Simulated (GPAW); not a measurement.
An input for GPAW 26.7.0 (WO3 (P4/nmm)):

```python
import json
import numpy as np
from gpaw.mpi import world
from gpaw.response.g0w0 import G0W0

gw = G0W0('full.gpw',
    filename='gw',
    kpts=[0, 2],
    bands=(30, 34),
    ecut=78,
    nbands=173,
    integrate_gamma='WS',
    frequencies={'type': 'nonlinear', 'domega0': 0.1, 'omega2': 15.0},
    eta=0.1,
    nblocksmax=True)
gw.calculate()
res = {mode: {k: v for k, v in r.items() if k != 'sigma_eskwn'}
       for mode, r in gw.all_results.items()}

if world.rank == 0:
    with open('result.json', 'w') as f:
        json.dump(res, f, default=lambda x: x.tolist())
```

The database entry behind the starting cell lists a temperature of 1200 K, so it need not match the best structure at ambient conditions.

```sh
mpirun -n 4 gpaw python run.py
```

The stored states that it reads are on a 2×2×4 mesh. Symmetry: P4/nmm, No. 129, tetragonal system. Conventional cell: a = 5.303 Å, b = 5.303 Å, c = 3.935 Å, α = 90.00°, β = 90.00°, γ = 90.00°. W has 6 O at 1.73 to 2.21 Å nearest. Nearest to O lie 2 W at 1.89 Å. Nearest to O lie 2 W at 1.73 to 2.21 Å. Farther neighbours and most contacts between anions are not listed.

Q: How long will it take on 4 MPI ranks of Arm Neoverse V2, shared host, and how much memory?

It took 90 s; on shared hardware allow 45 s to 3 min. Peak host memory was 1.8 GiB.

The screening grows as filled bands × empty bands × pairs of k points, times the square of the screening basis for the matrix.

[Paths, hosts, dates, memory and timing lines, banners, echoed tables and standing remarks are left out of the program output.]

[Logs are printed without paths, hosts, clocks, repeated set-up lines and the standing remarks that a program may print on its own settings, such as how far it seeks lower states.]

[Runs of the session that timed out or met a known fault of the program may be left out.]

[Hosts, paths, dates, database ids (printed as entryN), source tags and the programs' standing remarks are cut or masked in the printed files.]
